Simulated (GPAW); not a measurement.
# AlN: convergence and level of theory in optics

Aim: to see which settings the spectrum of AlN depends on, and what each costs.

Program: GPAW 26.7.0. Level of theory: DFT, PBE, plane-wave PAW (GPAW data sets), scalar-relativistic, RPA, optical limit. Results are calculated unless marked as measured.

### Step 1. The starting structure

It takes space group F-43m (No. 216, cubic). Conventional cell: a = 4.368 Å, b = 4.368 Å, c = 4.368 Å, α = 90.00°, β = 90.00°, γ = 90.00°. Nearest to Al lie 4 N at 1.89 Å. N has 4 Al at 1.89 Å nearest. Farther neighbours and most contacts between anions are not listed.

Structure file:

```cif
data_structure
_symmetry_space_group_name_H-M 'P 1'
_symmetry_Int_Tables_number 1
_cell_length_a 3.0886
_cell_length_b 3.0886
_cell_length_c 3.0886
_cell_angle_alpha 60.000
_cell_angle_beta 60.000
_cell_angle_gamma 60.000
_cell_volume 20.83
loop_
_atom_site_label
_atom_site_type_symbol
_atom_site_fract_x
_atom_site_fract_y
_atom_site_fract_z
_atom_site_occupancy
Al1 Al 0.00000 0.00000 0.00000 1
N2 N 0.25000 0.25000 0.25000 1
```

### Step 2. Bands for the response

At the fixed density, many empty bands are solved on the mesh of the response, since the spectrum sums over them.

This step: DFT, PBE, plane-wave PAW (GPAW data sets), scalar-relativistic, bands at fixed density (GPAW 26.7.0).

nscf.py reads:

```python
from ase.dft.bandgap import bandgap
from gpaw import GPAW, FermiDirac

calc = GPAW('gs.gpw').fixed_density(kpts={'size': (16, 16, 16), 'gamma': True}, nbands=25, convergence={'bands': 19},
                                    occupations=FermiDirac(0.001), txt='nscf.txt')
print('gap (eV)', bandgap(calc, output=None)[0])
print('direct gap (eV)', bandgap(calc, direct=True, output=None)[0])
print('top band over the Fermi level (eV)', min(calc.get_eigenvalues(kpt=k)[18] for k in range(len(calc.get_ibz_k_points()))) - calc.get_fermi_level())
calc.write('full.gpw', mode='all')
```

Started as:

```bash
> OMP_NUM_THREADS=1 python nscf.py
```

Numbers of over 12 decimals in the logs are rounded to 6 here.

The program printed:

```text
Diagonalizing LCAO Hamiltonian
Converting LCAO to pw mode
convergence criteria:
- Maximum integral of absolute [eigenst]ate change: 4e-08 eV^2 / valence electron
maximum number of iterations: 150

SCF iterations
|iter     |      energy | eigst |  dens |
|iter:   1||             | +3.22 |       |
|iter:   2||             | +1.48 |       |
|iter:   3||             | -0.99 |       |
|iter:   4||             | -2.74 |       |
|iter:   5||             | -4.73 |       |
|iter:   6||             | -6.27 |       |
|iter:   7||             | -7.48c|       |
SCF steps: 7
  __  _  _
 | _ |_)|_||  |
 |__||  | ||/\| - 26.7.0

Versions:
  Python: 3.12.14
  ASE:    3.29.0
  Numpy:  2.5.5
  Scipy:  1.18.1
  Libxc:  7.0.0

Input parameters:
  mode=PW(ecut=550.0),
  convergence={'bands': 19},
  gpts=array([18, 18, 18]),
  kpts=MonkhorstPack(size=(16, 16, 16), gamma=True),
  maxiter=150,
  nbands=25,
  occupations=Occupations(name='fermi-dirac', width=0.001, fixmagmom=False),
  parallel={},
  xc=XC(name='PBE')

--- standard output ---
gap (eV) 3.287599
direct gap (eV) 4.150306
top band over the Fermi level (eV) 35.416421
```

Run time: 37 s. Hardware: 1 thread of Arm Neoverse V1, shared host; peak memory 0.21 GiB.

Numbers from this step:

| Property | Result |
| --- | --- |
| gap on the k-mesh | 3.288 eV |
| direct gap on the mesh | 4.150 eV |

### Step 3. Dielectric function, RPA

Local fields let the induced charge screen the field inside the cell, which as a rule lowers ε, most along directions where the density is uneven.

This step: DFT, PBE, plane-wave PAW (GPAW data sets), scalar-relativistic, RPA, optical limit (GPAW 26.7.0).

df.py reads:

```python
from gpaw.response.df import DielectricFunction

df = DielectricFunction('full.gpw', frequencies={'type': 'nonlinear', 'domega0': 0.03, 'omega2': 8},
                        ecut=70,
                        eta=0.12,
                        nbands=19,
                        txt='df.txt')
for direction in ['x']:
    df.get_dielectric_function(xc='RPA', direction=direction, filename=f'df_{direction}.csv')
```

Started as:

```bash
> OMP_NUM_THREADS=1 python df.py
```

The program printed:

```text
Using integrator: PointIntegrator
NonLinearFrequencyDescriptor(from 0.000 to 60.499 eV, 489 points)
Nonperiodic BCs:  [False False False]
Using integrator: PointIntegrator
NonLinearFrequencyDescriptor(from 0.000 to 60.499 eV, 489 points)
Nonperiodic BCs:  [False False False]

Calculating chi0 body with:
    Ground state adapter containing:
    Number of spins: 1
    Number of kpoints: 4096
    Number of irreducible kpoints: 145
    Number of completely occupied states: 4
    Number of partially occupied states: 4

    Linear response parametrization:
    q_c: [0.0, 0.0, 0.0]
[...]
Calculating chi0 optical extensions with:
    Ground state adapter containing:
    Number of spins: 1
    Number of kpoints: 4096
    Number of irreducible kpoints: 145
    Number of completely occupied states: 4
    Number of partially occupied states: 4

    Linear response parametrization:
    Number of frequency points: 489
    Planewave cutoff: 70.0
    Number of bands: 19
    Number of planewaves: 27
    Broadening (eta): 0.12
Integrating chi0 head and wings.

Symmetries of q_c:
    Direct symmetries (Uq -> q): 24
    Indirect symmetries (TUq -> q): 24
In total 48 allowed symmetries.

145 groups of equivalent kpoints. 96.4599609375% reduction.

Integral kind: spectral function wings
```

It took 5.8 s on 1 thread; peak memory 0.23 GiB.

This step gave:

* electronic dielectric constant ε∞, mean over x, y and z (by symmetry where fewer were run): 4.362
* main peak of Im epsilon, first axis: 8.037 eV

Values under the direct gap are tails of Lorentzian lines. Im ε, E ∥ x against photon energy; read off at these points:

| photon energy (eV) | Im ε, E ∥ x |
| --- | --- |
| 0.00 | 0 |
| 0.50 | 0.00612 |
| 1.00 | 0.0127 |
| 1.50 | 0.0201 |
| 2.00 | 0.0292 |
| 2.50 | 0.0413 |
| 3.00 | 0.0591 |
| 3.50 | 0.0906 |
| 4.00 | 0.200 |
| 4.50 | 0.804 |
| 5.00 | 1.24 |
| 5.50 | 2.25 |
| 6.00 | 3.61 |
| 6.50 | 4.06 |
| 6.93 | 6.72 |
| 7.00 | 6.56 |
| 7.50 | 6.97 |
| 8.00 | 7.28 |
| 8.50 | 4.42 |
| 9.00 | 2.46 |
| 9.50 | 4.16 |
| 10.00 | 4.51 |
| 10.50 | 4.12 |
| 11.00 | 4.27 |
| 11.18 | 4.62 |
| 11.50 | 4.23 |
| 12.00 | 3.69 |
| 12.50 | 4.27 |
| 13.00 | 4.92 |
| 13.50 | 3.38 |

### Step 4. ALDA kernel with scissors of 2 eV

ALDA on top of RPA lets exchange and correlation respond too.

This step: DFT, PBE, plane-wave PAW (GPAW data sets), scalar-relativistic, linear-response TDDFT with the ALDA kernel, optical limit (GPAW 26.7.0).

df.py, as its differences from that of step 3:

```diff
@@ -6,4 +6,5 @@
                         nbands=19,
+                        eshift=2,
                         txt='df.txt')
 for direction in ['x']:
-    df.get_dielectric_function(xc='RPA', direction=direction, filename=f'df_{direction}.csv')
+    df.get_dielectric_function(xc='ALDA', direction=direction, filename=f'df_{direction}.csv')
```

Started as:

```bash
> OMP_NUM_THREADS=1 python df.py
```

The program printed:

```text
Using integrator: PointIntegrator
NonLinearFrequencyDescriptor(from 0.000 to 60.499 eV, 489 points)
Nonperiodic BCs:  [False False False]
Using integrator: PointIntegrator
NonLinearFrequencyDescriptor(from 0.000 to 60.499 eV, 489 points)
Nonperiodic BCs:  [False False False]

Calculating chi0 body with:
    Ground state adapter containing:
    Number of spins: 1
    Number of kpoints: 4096
    Number of irreducible kpoints: 145
    Number of completely occupied states: 4
    Number of partially occupied states: 4

    Linear response parametrization:
    q_c: [0.0, 0.0, 0.0]
[...]
Calculating chi0 optical extensions with:
    Ground state adapter containing:
    Number of spins: 1
    Number of kpoints: 4096
    Number of irreducible kpoints: 145
    Number of completely occupied states: 4
    Number of partially occupied states: 4

    Linear response parametrization:
    Number of frequency points: 489
    Planewave cutoff: 70.0
    Number of bands: 19
    Number of planewaves: 27
    Broadening (eta): 0.12
Integrating chi0 head and wings.

Symmetries of q_c:
    Direct symmetries (Uq -> q): 24
    Indirect symmetries (TUq -> q): 24
In total 48 allowed symmetries.

145 groups of equivalent kpoints. 96.4599609375% reduction.

Integral kind: spectral function wings
```

Run time: 6.3 s. Hardware: 1 thread; peak memory 0.36 GiB.

This step gave:

- electronic dielectric constant ε∞, mean over x, y and z (by symmetry where fewer were run): 3.896
- main peak of Im epsilon, first axis: 9.568 eV

The runs together. Im ε against photon energy; read off at these points:

| photon energy (eV) | base run | ALDA kernel with scissors of 2 eV |
| --- | --- | --- |
| 0.000 | 0 | 0 |
| 0.250 | 0.00304 | 0.00160 |
| 0.500 | 0.00612 | 0.00322 |
| 0.750 | 0.00931 | 0.00486 |
| 1.000 | 0.0127 | 0.00655 |
| 1.250 | 0.0162 | 0.00830 |
| 1.500 | 0.0201 | 0.0101 |
| 1.750 | 0.0244 | 0.0121 |
| 2.000 | 0.0292 | 0.0141 |
| 2.250 | 0.0348 | 0.0163 |
| 2.500 | 0.0413 | 0.0187 |
| 2.750 | 0.0492 | 0.0213 |
| 3.000 | 0.0591 | 0.0242 |
| 3.250 | 0.0721 | 0.0275 |
| 3.500 | 0.0906 | 0.0311 |
| 3.750 | 0.121 | 0.0353 |
| 4.000 | 0.200 | 0.0401 |
| 4.250 | 0.358 | 0.0459 |
| 4.500 | 0.804 | 0.0528 |
| 4.750 | 0.873 | 0.0613 |
| 5.000 | 1.24 | 0.0721 |
| 5.250 | 2.22 | 0.0866 |
| 5.500 | 2.25 | 0.107 |
| 5.750 | 3.39 | 0.142 |
| 6.000 | 3.61 | 0.233 |
| 6.250 | 4.32 | 0.417 |
| 6.500 | 4.06 | 0.913 |
| 6.750 | 5.50 | 1.03 |
| 6.930 | 6.72 | 1.31 |
| 7.000 | 6.56 | 1.48 |
| 7.250 | 6.01 | 2.57 |
| 7.500 | 6.97 | 2.74 |
| 7.750 | 7.14 | 4.02 |
| 8.000 | 7.28 | 4.29 |
| 8.250 | 5.52 | 5.13 |
| 8.500 | 4.42 | 4.88 |
| 8.750 | 2.87 | 6.64 |
| 9.000 | 2.46 | 7.30 |
| 9.250 | 3.11 | 6.60 |
| 9.500 | 4.16 | 7.51 |
| 9.549 | 4.25 | 7.68 |
| 9.750 | 3.97 | 7.20 |
| 9.957 | 4.59 | 7.15 |
| 10.000 | 4.51 | 7.28 |
| 10.250 | 3.51 | 5.31 |
| 10.500 | 4.12 | 4.21 |
| 10.750 | 3.70 | 2.84 |
| 11.000 | 4.27 | 2.49 |
| 11.177 | 4.62 | 2.95 |
| 11.250 | 4.61 | 3.26 |
| 11.500 | 4.23 | 4.25 |
| 11.750 | 4.17 | 3.92 |
| 12.000 | 3.69 | 4.32 |
| 12.250 | 4.39 | 3.46 |
| 12.500 | 4.27 | 4.14 |
| 12.750 | 4.45 | 3.88 |
| 13.000 | 4.92 | 4.60 |
| 13.169 | 4.45 | 4.93 |
| 13.250 | 4.15 | 4.88 |
| 13.500 | 3.38 | 4.54 |
| 13.750 | 3.38 | 4.30 |

ε∞ goes from 4.36 to 3.90 and the main peak goes from 8.04 to 9.57 eV, at about the same cost with the bands' step included (this step alone took 6.3 s, against 5.8 s). Kernel and scissors change together here, so their effects are mixed.

### Step 5. Outcome

- electronic dielectric constant ε∞, mean over x, y and z (by symmetry where fewer were run) (RPA): 4.36
- main peak of Im epsilon, first axis: 8.04 eV

ε∞ moves in “ALDA kernel with scissors of 2 eV” (-11 %). On the mesh the gap is 3.29 eV and the least direct gap 4.15 eV, so on this mesh the band edges lie at different points. In the base spectrum excitons and phonon-assisted transitions are missing; PBE gaps are as a rule too small, which pulls the onset down and ε∞ up. The sum runs over mesh points, so small or evenly spaced maxima can still be ripples of the mesh.

[Machine, clock and banner lines and Python warnings are left out of the logs.]

[Logs are printed without paths, hosts, clocks, repeated set-up lines and the standing remarks that a program may print on its own settings, such as how far it seeks lower states.]

[Hosts, paths, dates, database ids (printed as entryN), source tags and the programs' standing remarks are cut or masked in the printed files.]
